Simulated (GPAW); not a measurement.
**Optical spectrum of BaS, level by level**

Aim: to see which settings the spectrum of BaS depends on, and what each costs.

Main program and level: GPAW 26.7.0; DFT, revPBE, plane-wave PAW (GPAW data sets), scalar-relativistic, RPA, optical limit.

This is a report of a sequence of runs, with most program output left out.

**1. The structure**

The structure is cubic, space group Fm-3m (No. 225). Conventional cell: a = 6.388 Å, b = 6.388 Å, c = 6.388 Å, α = 90.00°, β = 90.00°, γ = 90.00°. Nearest to Ba lie 6 S at 3.19 Å. S has 6 Ba at 3.19 Å nearest. Farther neighbours and most contacts between anions are not listed.

Coordinates:

```cif
data_structure
_symmetry_space_group_name_H-M 'Fm-3m'
_symmetry_Int_Tables_number 225
_cell_length_a 6.3875
_cell_length_b 6.3875
_cell_length_c 6.3875
_cell_angle_alpha 90.000
_cell_angle_beta 90.000
_cell_angle_gamma 90.000
_cell_volume 260.61
loop_
_atom_site_label
_atom_site_type_symbol
_atom_site_symmetry_multiplicity
_atom_site_Wyckoff_symbol
_atom_site_fract_x
_atom_site_fract_y
_atom_site_fract_z
_atom_site_occupancy
Ba1 Ba 4 a 0.00000 0.00000 0.00000 1
S1 S 4 b 0.50000 0.00000 0.00000 1
```

**2. Ground state**

First the ground state: is it a metal or has it a gap?

This step: DFT, revPBE, plane-wave PAW (GPAW data sets), scalar-relativistic, ground state (GPAW 26.7.0).

gs.py

```python
from ase import Atoms
from ase.dft.bandgap import bandgap
from gpaw import GPAW, PW, FermiDirac

atoms = Atoms(['Ba', 'S'],
              cell=[[0.000000000000, 3.193750000000, 3.193750000000],
                    [3.193750000000, 0.000000000000, 3.193750000000],
                    [3.193750000000, 3.193750000000, 0.000000000000]],
              scaled_positions=[[0.000000000000, 0.000000000000, 0.000000000000],
                                [0.500000000000, 0.500000000000, 0.500000000000]],
              pbc=[True, True, True])
atoms.calc = GPAW(mode=PW(400), xc='revPBE', kpts={'size': (6, 6, 6), 'gamma': True},
                  occupations=FermiDirac(0.05), maxiter=150, txt='gs.txt')
print('energy (eV)', atoms.get_potential_energy())
print('Fermi level (eV)', atoms.calc.get_fermi_level())
print('valence electrons', atoms.calc.get_number_of_electrons())
print('gap (eV)', bandgap(atoms.calc, output=None)[0])
print('direct gap (eV)', bandgap(atoms.calc, direct=True, output=None)[0])
atoms.calc.write('gs.gpw')
```

The run is started by

```console
OMP_NUM_THREADS=1 python gs.py
```

It took 4.4 s on 1 thread of Arm Neoverse V2, shared host; peak memory 0.13 GiB.

Numbers from this step:

```
energy                 : -9.643 eV
Fermi energy           : 6.121 eV
gap on the k-mesh      : 2.875 eV
direct gap on the mesh : 3.262 eV
electrons              : 16
```

There is a gap, 2.87 eV on this mesh (points off the mesh can give less), so no carriers' term is needed.

**3. Bands for the response**

The response needs many more empty bands than the density does.

This step: DFT, revPBE, plane-wave PAW (GPAW data sets), scalar-relativistic, bands at fixed density (GPAW 26.7.0).

nscf.py

```python
from ase.dft.bandgap import bandgap
from gpaw import GPAW, FermiDirac

calc = GPAW('gs.gpw').fixed_density(kpts={'size': (16, 16, 16), 'gamma': True}, nbands=46, convergence={'bands': 40},
                                    occupations=FermiDirac(0.001), txt='nscf.txt')
print('gap (eV)', bandgap(calc, output=None)[0])
print('direct gap (eV)', bandgap(calc, direct=True, output=None)[0])
print('top band over the Fermi level (eV)', min(calc.get_eigenvalues(kpt=k)[39] for k in range(len(calc.get_ibz_k_points()))) - calc.get_fermi_level())
calc.write('full.gpw', mode='all')
```

The run is started by

```console
OMP_NUM_THREADS=1 python nscf.py
```

Wall time 2.8 min (1 thread); peak memory 0.3 GiB.

Numbers from this step:

* gap on the k-mesh: 2.242 eV
* direct gap on the mesh: 2.370 eV

**4. Dielectric function, RPA**

Local fields let the induced charge screen the field inside the cell, which as a rule lowers ε, most along directions where the density is uneven.

This step: DFT, revPBE, plane-wave PAW (GPAW data sets), scalar-relativistic, RPA, optical limit (GPAW 26.7.0).

df.py

```python
from gpaw.response.df import DielectricFunction

df = DielectricFunction('full.gpw', frequencies={'type': 'nonlinear', 'domega0': 0.03, 'omega2': 8},
                        ecut=50,
                        eta=0.1,
                        nbands=40,
                        txt='df.txt')
for direction in ['x']:
    df.get_dielectric_function(xc='RPA', direction=direction, filename=f'df_{direction}.csv')
```

The run is started by

```console
OMP_NUM_THREADS=1 python df.py
```

It took 20 s on 1 thread; peak memory 0.31 GiB.

Read-outs, printed or worked out from the files:

```
electronic dielectric constant ε∞, mean over x, y and z (by symmetry where fewer were run) : 4.361
main peak of Im epsilon, first axis                                                        : 6.859 eV
```

The Im ε, E ∥ x has structure finer than the step of the table below, so its rows give means over 1 eV, whole bins alone (the curve runs from 0 to 25.0 eV). Peaks (eV: height): 6.9: 6.65, 19.3: 1.71.

Values under the direct gap are tails of Lorentzian lines. The Im ε, E ∥ x by photon energy; means over each step:

```csv
photon energy (eV),"Im ε, E ∥ x"
1,0.0274
2,0.186
3,1.30
4,2.18
5,3.66
6,5.53
7,5.75
8,3.65
9,1.83
10,1.26
11,0.979
12,0.706
13,0.567
14,0.835
15,1.29
16,1.24
17,1.13
18,1.13
19,1.29
20,1.05
21,0.861
22,0.726
23,0.680
24,0.552
```

**5. Local-field cutoff, 15 eV**

Local fields come from the short-wavelength part of the response; the cutoff sets how many plane waves describe it.

df.py, as its differences from that of step 4:

```diff
@@ -3,3 +3,3 @@
 df = DielectricFunction('full.gpw', frequencies={'type': 'nonlinear', 'domega0': 0.03, 'omega2': 8},
-                        ecut=50,
+                        ecut=15,
                         eta=0.1,
```

The run is started by

```console
OMP_NUM_THREADS=1 python df.py
```

Run time: 20 s. Hardware: 1 thread; peak memory 0.24 GiB.

Numbers from this step:

| Item | Value |
| --- | --- |
| electronic dielectric constant ε∞, mean over x, y and z (by symmetry where fewer were run) | 4.439 |
| main peak of Im epsilon, first axis | 6.830 eV |

The local-field cutoff is low, so local fields may not be converged.

The Im ε has structure finer than the step of the table below, so its rows give means over 1 eV, whole bins alone (the curve runs from 0 to 25.0 eV). Peaks (eV: height): base run 6.9: 6.65, 19.3: 1.71; local-field cutoff, 15 eV 6.8: 6.89, 19.3: 1.65.

The runs together. The Im ε by photon energy; means over each step:

| photon energy (eV) | base run | local-field cutoff, 15 eV |
| --- | --- | --- |
| 1 | 0.0274 | 0.0275 |
| 2 | 0.186 | 0.185 |
| 3 | 1.30 | 1.28 |
| 4 | 2.18 | 2.14 |
| 5 | 3.66 | 3.74 |
| 6 | 5.53 | 5.86 |
| 7 | 5.75 | 5.92 |
| 8 | 3.65 | 3.67 |
| 9 | 1.83 | 1.84 |
| 10 | 1.26 | 1.26 |
| 11 | 0.979 | 1.02 |
| 12 | 0.706 | 0.735 |
| 13 | 0.567 | 0.614 |
| 14 | 0.835 | 0.924 |
| 15 | 1.29 | 1.41 |
| 16 | 1.24 | 1.34 |
| 17 | 1.13 | 1.28 |
| 18 | 1.13 | 1.29 |
| 19 | 1.29 | 1.36 |
| 20 | 1.05 | 1.15 |
| 21 | 0.861 | 0.982 |
| 22 | 0.726 | 0.711 |
| 23 | 0.680 | 0.663 |
| 24 | 0.552 | 0.515 |

ε∞ goes from 4.36 to 4.44 and the main peak goes from 6.86 to 6.83 eV, at about the same cost with the bands' step included (this step alone took 20 s, against 20 s).

**6. ALDA kernel**

ALDA on top of RPA lets exchange and correlation respond too.

This step: DFT, revPBE, plane-wave PAW (GPAW data sets), scalar-relativistic, linear-response TDDFT with the ALDA kernel, optical limit (GPAW 26.7.0).

df.py

```python
from gpaw.response.df import DielectricFunction

df = DielectricFunction('full.gpw', frequencies={'type': 'nonlinear', 'domega0': 0.03, 'omega2': 8},
                        ecut=50,
                        eta=0.1,
                        nbands=40,
                        txt='df.txt')
for direction in ['x']:
    df.get_dielectric_function(xc='ALDA', direction=direction, filename=f'df_{direction}.csv')
```

The run is started by

```console
OMP_NUM_THREADS=1 python df.py
```

Wall time 24 s (1 thread); peak memory 0.73 GiB.

This step gave:

```
electronic dielectric constant ε∞, mean over x, y and z (by symmetry where fewer were run) : 4.606
main peak of Im epsilon, first axis                                                        : 6.702 eV
```

The Im ε has structure finer than the step of the table below, so its rows give means over 1 eV, whole bins alone (the curve runs from 0 to 25.0 eV). Peaks (eV: height): base run 6.9: 6.65, 19.3: 1.71; ALDA kernel 6.2: 6.82, 6.7: 6.90, 14.8: 1.51.

The runs together. Im ε against photon energy; means over each step:

```
photon energy (eV)  base run  ALDA kernel
                 1    0.0274       0.0307
                 2     0.186        0.211
                 3      1.30         1.50
                 4      2.18         2.53
                 5      3.66         4.19
                 6      5.53         6.19
                 7      5.75         5.77
                 8      3.65         3.42
                 9      1.83         1.70
                10      1.26         1.21
                11     0.979         1.06
                12     0.706        0.778
                13     0.567        0.631
                14     0.835         1.05
                15      1.29         1.45
                16      1.24         1.30
                17      1.13         1.23
                18      1.13         1.21
                19      1.29         1.29
                20      1.05         1.09
                21     0.861         1.00
                22     0.726        0.740
                23     0.680        0.689
                24     0.552        0.509
```

ε∞ goes from 4.36 to 4.61 and the main peak goes from 6.86 to 6.70 eV, at about the same cost with the bands' step included (this step alone took 24 s, against 20 s).

**7. Scissors of 2 eV**

A scissors shift moves all empty bands up rigidly, as a cheap stand-in for the quasiparticle correction.

This step: DFT, revPBE, plane-wave PAW (GPAW data sets), scalar-relativistic, RPA, optical limit (GPAW 26.7.0).

df.py, as its differences from that of step 6:

```diff
@@ -6,4 +6,5 @@
                         nbands=40,
+                        eshift=2,
                         txt='df.txt')
 for direction in ['x']:
-    df.get_dielectric_function(xc='ALDA', direction=direction, filename=f'df_{direction}.csv')
+    df.get_dielectric_function(xc='RPA', direction=direction, filename=f'df_{direction}.csv')
```

The run is started by

```console
OMP_NUM_THREADS=1 python df.py
```

It took 20 s on 1 thread; peak memory 0.31 GiB.

Numbers from this step:

| Item | Value |
| --- | --- |
| electronic dielectric constant ε∞, mean over x, y and z (by symmetry where fewer were run) | 3.593 |
| main peak of Im epsilon, first axis | 8.859 eV |

The Im ε has structure finer than the step of the table below, so its rows give means over 1 eV, whole bins alone (the curve runs from 0 to 25.0 eV). Peaks (eV: height): base run 6.9: 6.65, 19.3: 1.71; scissors of 2 eV 8.8: 6.69, 21.3: 1.73.

The runs together. Table of Im ε by photon energy; means over each step:

| photon energy (eV) | base run | scissors of 2 eV |
| --- | --- | --- |
| 1 | 0.0274 | 0.00820 |
| 2 | 0.186 | 0.0191 |
| 3 | 1.30 | 0.0397 |
| 4 | 2.18 | 0.197 |
| 5 | 3.66 | 1.32 |
| 6 | 5.53 | 2.21 |
| 7 | 5.75 | 3.70 |
| 8 | 3.65 | 5.59 |
| 9 | 1.83 | 5.81 |
| 10 | 1.26 | 3.70 |
| 11 | 0.979 | 1.86 |
| 12 | 0.706 | 1.28 |
| 13 | 0.567 | 1.00 |
| 14 | 0.835 | 0.727 |
| 15 | 1.29 | 0.583 |
| 16 | 1.24 | 0.853 |
| 17 | 1.13 | 1.32 |
| 18 | 1.13 | 1.28 |
| 19 | 1.29 | 1.16 |
| 20 | 1.05 | 1.15 |
| 21 | 0.861 | 1.33 |
| 22 | 0.726 | 1.08 |
| 23 | 0.680 | 0.872 |
| 24 | 0.552 | 0.742 |

ε∞ goes from 4.36 to 3.59 and the main peak goes from 6.86 to 8.86 eV, at about the same cost with the bands' step included (this step alone took 20 s, against 20 s).

**8. Bootstrap kernel with scissors of 2 eV**

A long-range kernel whose strength is iterated with ε.

This step: DFT, revPBE, plane-wave PAW (GPAW data sets), scalar-relativistic, linear-response TDDFT with the bootstrap kernel, optical limit (GPAW 26.7.0).

df.py, as its differences from that of step 7:

```diff
@@ -9,2 +9,2 @@
 for direction in ['x']:
-    df.get_dielectric_function(xc='RPA', direction=direction, filename=f'df_{direction}.csv')
+    df.get_dielectric_function(xc='Bootstrap', direction=direction, filename=f'df_{direction}.csv')
```

The run is started by

```console
OMP_NUM_THREADS=1 python df.py
```

Elapsed: 20 s, on 1 thread; peak memory 0.31 GiB.

This step gave:

- electronic dielectric constant ε∞, mean over x, y and z (by symmetry where fewer were run): 4.257
- main peak of Im epsilon, first axis: 7.543 eV

The Im ε has structure finer than the step of the table below, so its rows give means over 0.5 eV, whole bins alone (the curve runs from 0 to 25.0 eV). Peaks (eV: height): base run 6.87: 6.65, 19.33: 1.71; bootstrap kernel with scissors of 2 eV 7.55: 7.81, 21.35: 1.56.

The runs together. Im ε against photon energy; means over each step:

```csv
photon energy (eV),base run,bootstrap kernel with scissors of 2 eV
0.5,0.0118,0.00616
1.0,0.0264,0.0128
1.5,0.0498,0.0206
2.0,0.118,0.0305
2.5,0.721,0.0443
3.0,1.34,0.0660
3.5,1.62,0.108
4.0,2.21,0.252
4.5,2.75,1.61
5.0,3.68,2.84
5.5,4.70,3.43
6.0,5.74,4.74
6.5,5.86,5.59
7.0,6.00,6.95
7.5,4.86,7.46
8.0,3.61,7.01
8.5,2.40,5.97
9.0,1.80,4.67
9.5,1.41,3.62
10.0,1.22,2.45
10.5,1.12,1.77
11.0,1.01,1.41
11.5,0.840,1.16
12.0,0.699,1.06
12.5,0.612,0.988
13.0,0.564,0.932
13.5,0.586,0.785
14.0,0.805,0.674
14.5,1.18,0.607
15.0,1.32,0.579
15.5,1.32,0.635
16.0,1.21,0.908
16.5,1.16,1.31
17.0,1.13,1.38
17.5,1.11,1.35
18.0,1.12,1.22
18.5,1.12,1.16
19.0,1.25,1.13
19.5,1.43,1.11
20.0,1.01,1.13
20.5,0.890,1.12
21.0,0.855,1.27
21.5,0.848,1.30
22.0,0.711,0.913
22.5,0.647,0.829
23.0,0.693,0.811
23.5,0.656,0.790
24.0,0.540,0.656
24.5,0.510,0.610
```

ε∞ goes from 4.36 to 4.26 and the main peak, at 6.86 eV before, now lies at 7.54 eV, at about the same cost with the bands' step included (this step alone took 20 s, against 20 s). Kernel and scissors change together here, so their effects are mixed.

**9. Coarser mesh, 8×8×8**

A change of the response mesh tests the sum over the zone.

This step: DFT, revPBE, plane-wave PAW (GPAW data sets), scalar-relativistic, bands at fixed density (GPAW 26.7.0).

nscf.py, as its differences from that of step 3:

```diff
@@ -3,3 +3,3 @@
 
-calc = GPAW('gs.gpw').fixed_density(kpts={'size': (16, 16, 16), 'gamma': True}, nbands=46, convergence={'bands': 40},
+calc = GPAW('gs.gpw').fixed_density(kpts={'size': (8, 8, 8), 'gamma': True}, nbands=46, convergence={'bands': 40},
                                     occupations=FermiDirac(0.001), txt='nscf.txt')
```

The run is started by

```console
OMP_NUM_THREADS=1 python nscf.py
```

The job ended after 36 s (1 thread; peak memory 0.17 GiB).

Against step 3 (now k-mesh 8×8×8), the gap on the k-mesh stays at 2.24 eV.

**10. Dielectric function on the coarser mesh, 8×8×8**

The spectrum is a sum over the zone, so the mesh is the first thing to converge.

This step: DFT, revPBE, plane-wave PAW (GPAW data sets), scalar-relativistic, RPA, optical limit (GPAW 26.7.0).

df.py

```python
from gpaw.response.df import DielectricFunction

df = DielectricFunction('full.gpw', frequencies={'type': 'nonlinear', 'domega0': 0.03, 'omega2': 8},
                        ecut=50,
                        eta=0.1,
                        nbands=40,
                        txt='df.txt')
for direction in ['x']:
    df.get_dielectric_function(xc='RPA', direction=direction, filename=f'df_{direction}.csv')
```

The run is started by

```console
OMP_NUM_THREADS=1 python df.py
```

Elapsed: 6.1 s, on 1 thread; peak memory 0.29 GiB.

Numbers from this step:

```
electronic dielectric constant ε∞, mean over x, y and z (by symmetry where fewer were run) : 4.364
main peak of Im epsilon, first axis                                                        : 5.915 eV
```

(Continued in part 2 of 2.)

[Machine, clock and banner lines and Python warnings are left out of the logs.]

[Logs are printed without paths, hosts, clocks, repeated set-up lines and the standing remarks that a program may print on its own settings, such as how far it seeks lower states.]

[Hosts, paths, dates, database ids (printed as entryN), source tags and the programs' standing remarks are cut or masked in the printed files.]
